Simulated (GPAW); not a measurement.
SnO, treated twice.

The cell holds 4 atoms: 2 Sn and 2 O. Its edges and angles: a = 3.799 Å, b = 3.799 Å, c = 13.300 Å, α = 90.0°, β = 90.0°, γ = 90.0°. It derives from SnO. Vacuum lies along c.

```xyz
4
Lattice="3.7986 0.0000 0.0000 0.0000 3.7986 0.0000 0.0000 0.0000 13.3000" Properties=species:S:1:pos:R:3
Sn    1.8993    0.0000    7.7968
Sn    0.0000    1.8993    5.5032
O     0.0000    0.0000    6.6500
O     1.8993    1.8993    6.6500
```

The first (GPAW, one-shot HSE06 on LDA, PAW, 10×10×1 mesh, static) moved the gap on the mesh from 2.77 eV to 4.08 eV.

What gap does the second give (GPAW, G0W0 on LDA, PAW, 10×10×1 mesh, 144 bands, screening to 48 eV, full frequency, Hilbert transform)?

4.83 eV, that is +0.75 eV from the first. The hybrid holds a fixed share of exchange, while G0W0 computes the screening of this system.

These stock PAW sets were not made for GW.

In the G0W0 run levels were corrected at 2 k points alone, so a gap called «on the mesh» is the least over those, and an edge elsewhere would be missed.

Measured cost of this study's runs, whether or not they are used above (GPAW, SnO, 4 atoms, k-mesh 10×10×1, cutoff 600 eV), all on 4 MPI ranks of Arm Neoverse V1, shared host:

| run | level | bands | screening cutoff | frequencies | wall time |
| --- | --- | --- | --- | --- | --- |
| SCF | LDA | – | – | – | 26 s |
| states at fixed density | LDA | 321 | – | – | 12 min |
| G0W0 | LDA | 144 | 48 eV | full frequency | 14 min |
| hybrid levels | HSE06 on LDA | – | – | – | 10 s |

Each time is that of one step. Some steps read the files of earlier runs, which need not all be listed here.

[Paths, hosts, dates, memory and timing lines, banners, echoed tables and standing remarks are left out of the program output.]

[Logs are printed without paths, hosts, clocks, repeated set-up lines and the standing remarks that a program may print on its own settings, such as how far it seeks lower states.]

[Runs of the session that timed out or met a known fault of the program may be left out.]

[Hosts, paths, dates, database ids (printed as entryN), source tags and the programs' standing remarks are cut or masked in the printed files.]
